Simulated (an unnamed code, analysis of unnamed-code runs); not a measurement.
# SiC (F-43m):N_C, thermodynamic levels from a 54-atom cell

Charge states of N_C in SiC (F-43m), set against the band edges. Model: a cell of 54 host atoms with 1 C taken out and 1 N put in.

Program: the unnamed code. Level of theory: place-levels on PBE runs: charge-transition levels and formation energies with image-charge correction and potential alignment at the atomic sites; PAW set soft_1. Results are calculated unless marked as measured.

**Measured values to reproduce.**

For SiC, cubic 3C zincblende (literature value), “Insight into the structural, elastic and electronic properties of a new orthorhombic 6O-SiC polytype” (2020, pmc:7200658) quotes earlier work: band gap (indirect gap) 2.4 eV [literature value; measurement temperature and method not stated].

## (1) Set-up

The cell holds 54 atoms: 27 Si, 26 C and 1 N. Its edges and angles: a = 9.290 Å, b = 9.290 Å, c = 9.290 Å, α = 60.0°, β = 60.0°, γ = 60.0°. It derives from SiC (space group F-43m). Nearest the centre at fractional (0.417, 0.417, 0.417): N28 at 0.00 Å, Si27 at 1.90 Å, Si29 at 1.90 Å, Si33 at 1.90 Å, Si45 at 1.90 Å, C16 at 3.10 Å, C24 at 3.10 Å, C12 at 3.10 Å.

Structure file:

```xyz
54
Lattice="0.0000 6.5691 6.5691 6.5691 0.0000 6.5691 6.5691 6.5691 0.0000" Properties=species:S:1:pos:R:3 pbc="T T T"
Si    0.0000    0.0000    0.0000
C     1.0948    1.0948    1.0948
Si    2.1897    2.1897    0.0000
C     3.2845    3.2845    1.0948
Si    4.3794    4.3794    0.0000
C     5.4742    5.4742    1.0948
Si    2.1897    0.0000    2.1897
C     3.2845    1.0948    3.2845
Si    4.3794    2.1897    2.1897
C     5.4742    3.2845    3.2845
Si    6.5691    4.3794    2.1897
C     7.6639    5.4742    3.2845
Si    4.3794    0.0000    4.3794
C     5.4742    1.0948    5.4742
Si    6.5691    2.1897    4.3794
C     7.6639    3.2845    5.4742
Si    8.7588    4.3794    4.3794
C     9.8536    5.4742    5.4742
Si    0.0000    2.1897    2.1897
C     1.0948    3.2845    3.2845
Si    2.1897    4.3794    2.1897
C     3.2845    5.4742    3.2845
Si    4.3794    6.5691    2.1897
C     5.4742    7.6639    3.2845
Si    2.1897    2.1897    4.3794
C     3.2845    3.2845    5.4742
Si    4.3794    4.3794    4.3794
N     5.4742    5.4742    5.4742
Si    6.5691    6.5691    4.3794
C     7.6639    7.6639    5.4742
Si    4.3794    2.1897    6.5691
C     5.4742    3.2845    7.6639
Si    6.5691    4.3794    6.5691
C     7.6639    5.4742    7.6639
Si    8.7588    6.5691    6.5691
C     9.8536    7.6639    7.6639
Si    0.0000    4.3794    4.3794
C     1.0948    5.4742    5.4742
Si    2.1897    6.5691    4.3794
C     3.2845    7.6639    5.4742
Si    4.3794    8.7588    4.3794
C     5.4742    9.8536    5.4742
Si    2.1897    4.3794    6.5691
C     3.2845    5.4742    7.6639
Si    4.3794    6.5691    6.5691
C     5.4742    7.6639    7.6639
Si    6.5691    8.7588    6.5691
C     7.6639    9.8536    7.6639
Si    4.3794    4.3794    8.7588
C     5.4742    5.4742    9.8536
Si    6.5691    6.5691    8.7588
C     7.6639    7.6639    9.8536
Si    8.7588    8.7588    8.7588
C     9.8536    9.8536    9.8536
```

The host's dielectric constants go in as inputs: 7.06 for the electrons alone, 10.43 with the ions, computed on the host (DFPT, PBEsol, on the r2SCAN cell), and a cell off the functional's own equilibrium shifts the ionic part.

The cell's shortest repeat is 9.3 Å.

## (2) Charge states

Levels follow from differences of total energies between charge states, each relaxed by itself.

Random displacements of about 0.05 Å break the site symmetry at the start, so that the relaxation can reach a distorted minimum if there is one. Forces are taken at the zone centre alone. The cell holds 1 electron fewer than the neutral one, with a uniform background that keeps it neutral on the whole.

The sampling was tested on the host first: at the k-points planned (1x1x1 Gamma-centred) its energy lies 0.250 eV an atom from the dense-mesh value, so the final energies take a denser sampling.

One state's input; the others differ in charge, spin, start and seed, and in occupations where the table says so.

Contents of qp1.relax_smeared/input.yaml:

```yaml
crystal:
  lattice:
    - [0.0, 2.18969493, 2.18969493]
    - [2.18969493, 0.0, 2.18969493]
    - [2.18969493, 2.18969493, 0.0]
  atoms:
    - { symbol: Si, position: [0.0, 0.0, 0.0] }
    - { symbol: C, position: [0.25, 0.25, 0.25] }
  supercell: [3, 3, 3]
  defects: [{ substitution: { at: 27, symbol: "N" } }]
total_charge: 1
basis:
  ecutwfc: 420
  xc_grid: 2
hamiltonian:
  xc: pbe
  pseudopotentials: { kind: paw, paw: { folder: soft_1 } }
kpoints:
  mp_grid: { grid: [1, 1, 1] }
scf:
  occupations: { method: fermi_dirac, width: 0.01 }
  max_iter: 80
output:
  forces: true
  charged_corrections: { epsilon: 7.06, static_epsilon: 10.43 }
relax:
  f_tol: 0.01
  max_steps: 80
  random_displacement: { amplitude: 0.05, seed: 9416 }
checkpoint:
  write: "../qp1.relax_smeared.run"
  compress: false
  write_wavefunctions: true
  write_every: 100000
```

Command:

```
dft run input.yaml --threads 4 --pin off --max-ram 7536MiB --backend cpu --events-out ev --progress --plain --runs-dir out
```

Defect states can disperse in a cell of this size, so the energy is taken again at a 2×2×2 shifted mesh, on the relaxed structure.

The run of this state that the levels use, under PBE:

Contents of qp1.point/input.yaml:

```yaml
crystal:
  checkpoint: "../qp1.relax_smeared.run"
  host: checkpoint
total_charge: 1
basis:
  ecutwfc: 420
  xc_grid: 2
hamiltonian:
  xc: pbe
  pseudopotentials: { kind: paw, paw: { folder: soft_1 } }
kpoints:
  mp_grid: { grid: [2, 2, 2], shift: [0.5, 0.5, 0.5] }
scf:
  occupations: { method: fermi_dirac, width: 0.01 }
  max_iter: 80
output:
  forces: true
  eigenvalues: true
  charged_corrections:
    epsilon: 7.06
    static_epsilon: 10.43
    defect_position: [0.416667, 0.416667, 0.416667]
  eigenstates: { localisation: true }
  populations: true
  band_densities: [{ bands: [v1, v1] }, { bands: [c1, c1] }]
  write_density: true
  write_potential: true
  volumetric_format: npy
checkpoint:
  read: "../qp1.relax_smeared.run"
  write: "../qp1.point.run"
  compress: false
  write_wavefunctions: false
  write_every: 100000
```

Relaxations under PBE at the zone centre alone; times on 4 threads of Arm Neoverse V1, shared host:

```csv
charge,moment (μB),occupations,outcome,steps,largest displacement against the far atoms (Å),time
0,1,fermi-dirac,converged,5,0.04,26 s
+1,0,fermi-dirac,converged,5,0.03,12 s
```

Single points under PBE at a 2×2×2 shifted mesh; times on 4 threads of Arm Neoverse V1, shared host:

```csv
charge,moment (μB),occupations,outcome,time
0,1,fermi-dirac,converged,72 s
+1,0,fermi-dirac,converged,18 s
```

Distances (Å) from N28 to the nearest atoms after relaxation with PBE:

```csv
charge,moment (μB),1.,2.,3.,4.,5.,6.
0,1,Si 1.93,Si 1.93,Si 1.93,Si 1.93,C 3.09,C 3.09
+1,0,Si 1.93,Si 1.93,Si 1.93,Si 1.93,C 3.08,C 3.08
```

## (3) Placing the levels, PBE

A charged cell interacts with its images and the background, and its potential has another zero than the host's. place-levels removes the first by a point-charge model, screened by the static dielectric constant since the ions have relaxed around the charge, and the second by comparing potentials at atoms far from the defect.

The host is a run of the defect-free crystal in the same cutoffs, grids and k-points, so that basis and sampling errors cancel in part in the differences. Its band edges come from a run of the primitive cell that searches the zone for them. Chemical potentials are energies per atom of C (diamond) and N (N2 molecule), run with the same functional and cutoff. Carbon is taken as diamond, which semilocal functionals can put about 0.1 eV an atom over graphite.

Contents of levels.point.yaml:

```yaml
host:
  run: host.point.run
  levels_from: { run: edges.point.run }
states: [q0_M1.point.run, qp1.point.run]
geometry_from:
  q0_M1.point.run: q0_M1.relax_smeared.run
  qp1.point.run: qp1.relax_smeared.run
chemical_potentials:
  C:
    energy: -250.80737
    dataset: "<sha256 of the dataset>"
  "N":
    energy: -384.01636
    dataset: "<sha256 of the dataset>"
epsilon: 7.06
static_epsilon: 10.43
vertical:
  - { from: qp1.point.run, to: qp1.point_neutral.run }
```

Command:

```
dft place-levels levels.point.yaml -- --threads 4 --pin off --max-ram 7536MiB
```

Numbers of over 12 decimals in the logs are rounded to 6 here.

What it wrote:

```text
[... repeated set-up lines and file paths are left out, and long positions are rounded to six places ...]
(+1/0) 1.456 eV above the valence edge (+1.677 eV without the band-filling correction), in the conduction band
formation energy of charge +1: -1.941 eV with the Fermi level at the valence edge
formation energy of charge 0: -0.485 eV with the Fermi level at the valence edge
vertical +1 to 0: no energy, since no alignment is typed
  the change from vertical[0].from (qp1.point.run) to vertical[0].to (qp1.point_neutral.run): by its potential at epsilon 7.06 it stands at 0.385 0.386 0.386, with an rms radius of about 4.6 Å (2.7 2.7 2.7 Å across the planes of the cell's vectors); [...]
  edges by pbe of host.levels_from (edges.point.run), its mesh sampled to repeats of 34.06 Å (the valence edge +0.095 eV and the conduction edge -0.467 eV from those of the host's own run), gap 1.373 eV; the host is sampled to repeats of 18.58 Å
  the defect's cells are sampled to repeats of 18.58 Å, like sampling
  charge +1: -24097.8476 eV with its correction of +0.216 eV, at epsilon 10.43, aligned at sites: -0.0244 eV, mean over 19 atomic sites at or beyond 4.65 Å from the defect at [0.4167, 0.4167, 0.4167], with +0.000000 for the charge's moments and without [...]
  charge 0: +0.000 eV for its dipole among its images, +0.000 omitted
  of states[1] (qp1.point.run): how wide its charge is, is not read beside other atoms or cores, and a band state would take no correction. [...]
  of states[0] (q0_M1.point.run): a band-filling correction moves a carrier to the host's band edge, which changes its energy by -0.221 eV; [...]
  of vertical[0].from (qp1.point.run): it parts from the run at its places by a charge that spreads by about 2.7 Å along one vector (1.3 Å or more is wide), by its potential at epsilon 7.06, taken for that of held ions (one typed too small widens it), where [...]
  of vertical[0].to (qp1.point_neutral.run): its moments are held at its close (magnetization.spin_locking), by a field of 0.160 eV a Bohr magneton, and its energy and levels are of the state that this holds: a run that lets them go can end lower
```

Run time: 0.23 s. Hardware: 4 threads of Arm Neoverse V1, shared host.

Levels between the charges placed, in eV above the valence top:

```csv
,gap (eV),(+1/0)
PBE,1.37,1.46
```

Corrections by state:

```csv
charge,moment (μB),image terms and alignment (eV),band filling (eV),ε used,"over the lowest of its charge, as the program ranks them, band filling apart (eV)"
+1,0.0,0.216,-,10.43,0.000
0,1.0,0.000,-0.221,-,0.000
```

The charged structures listed were also run neutral, and place-levels reads from each pair, by the potential or the spins, how wide the charge is by which they differ; that can be the carrier of either run.

```csv
charge,rms radius (Å),spread where it is widest against the cell (Å),wide from (Å),reading
+1,4.6,2.67,1.31,wide
```

The neutral runs of these pairs need not share the spin of the lowest neutral state, and very wide values only mean spread over the cell.

From the program's caveats on the states, each cut to its opening words:

- charge +1: how wide its charge is, is not read beside other atoms or cores, and a band state would take no correction
- charge +1: its alignment with the host at atomic sites is doubtful: the mean over the far sites moves by -0.1293 eV from their farther parts to their nearer, more than [...]
- charge 0 (1 μB): a band-filling correction moves a carrier to the host's band edge, which changes its energy by -0.221 eV
- charge 0 (1 μB): its alignment with the host at atomic sites is doubtful: the mean over the far sites moves by -0.1613 eV from their farther parts to their nearer, more than [...]
- charge 0 (1 μB): its displacements don't fall off away from the defect: farther atoms stand 0.012 Å off the host's places
- charge 0 (1 μB): its moments are held at its close (magnetization.spin_locking), by a field of 0.137 eV a Bohr magneton, and its energy and levels are of the state that this [...]

Formation energies (eV), elemental references (Δμ(C) = 0.00 eV, Δμ(N) = 0.00 eV):

```csv
charge,Fermi level at the valence top,at the conduction bottom
+1,-1.94,-0.57
0,-0.49,-0.49
```

## (4) Results

- gap of the host: 1.37 eV (PBE)
- level (plus 1/0): 1.46 eV above the valence top, past the conduction bottom (1.68 eV above the valence top without the band-filling term)
- lowest of the charges placed, just above the valence top (0.02 eV): +1
- lowest of the charges placed, just below the conduction bottom (0.02 eV): +1
- lowest formation energy at mid-gap of the charges run, elemental references: -1.25 eV

What this shows: Of the charges placed (0 and +1), +1 is the lowest from 0.02 eV above the valence top to 0.02 eV below the conduction bottom, a gap of 1.37 eV. Charges above +1 and below 0 were not placed, so these runs say nothing of levels that involve them. States placed: +1 at 0 μB; 0 at 1 μB. Other spin states or structures, where not listed, weren't placed. The program finds carriers beyond a band edge of the host and adds a band-filling term at charge 0 (-0.22 eV); steps to such a charge show no bound level, and a defect level inside a band would be read the same way. N is taken at its element; compounds, which aren't counted here, bound the chemical potentials and would shift these formation energies. The lowest formation energy (elemental references) is negative across the gap, so the defect would form by itself: these chemical potentials lie beyond what competing compounds allow, or the host is unstable against it. The program doubts the alignment of potentials for at least one state, a sign that the cell is small. What this leaves open: PBE makes the gap too small and tends to spread out bound carriers; where a gas molecule sets a chemical potential or the host's formation energy, its binding is uncorrected; force components of up to 0.28 eV/Å remain in a run at the final settings.

Comparison with the measured values:

```
                             quantity  measured              PBE
band gap (least gap of the host) (eV)       2.4  1.37 (-1.03 eV)
```

Measured values from pmc:7200658 (2020).

How well it matches: The band gap is off by -1.03 eV: a clear miss. Local and semilocal functionals usually give gaps below the measured ones. Zero-point and thermal motion shift the measured gap.

[Logs are printed without paths, hosts, clocks, repeated set-up lines and the standing remarks that a program may print on its own settings, such as how far it seeks lower states.]

[Hosts, paths, dates, database ids (printed as entryN), source tags and the programs' standing remarks are cut or masked in the printed files.]

[Where a table of states has a column of steps, it counts the stored structures, which are thinned; the runs took as many ionic steps or more.]

[A defect's name tells the site on which it was built; relaxed atoms can leave that site.]

[For some hosts the program warned that the k-mesh of the response run may be too coarse for force constants and the static dielectric constant; such warnings are not shown here.]
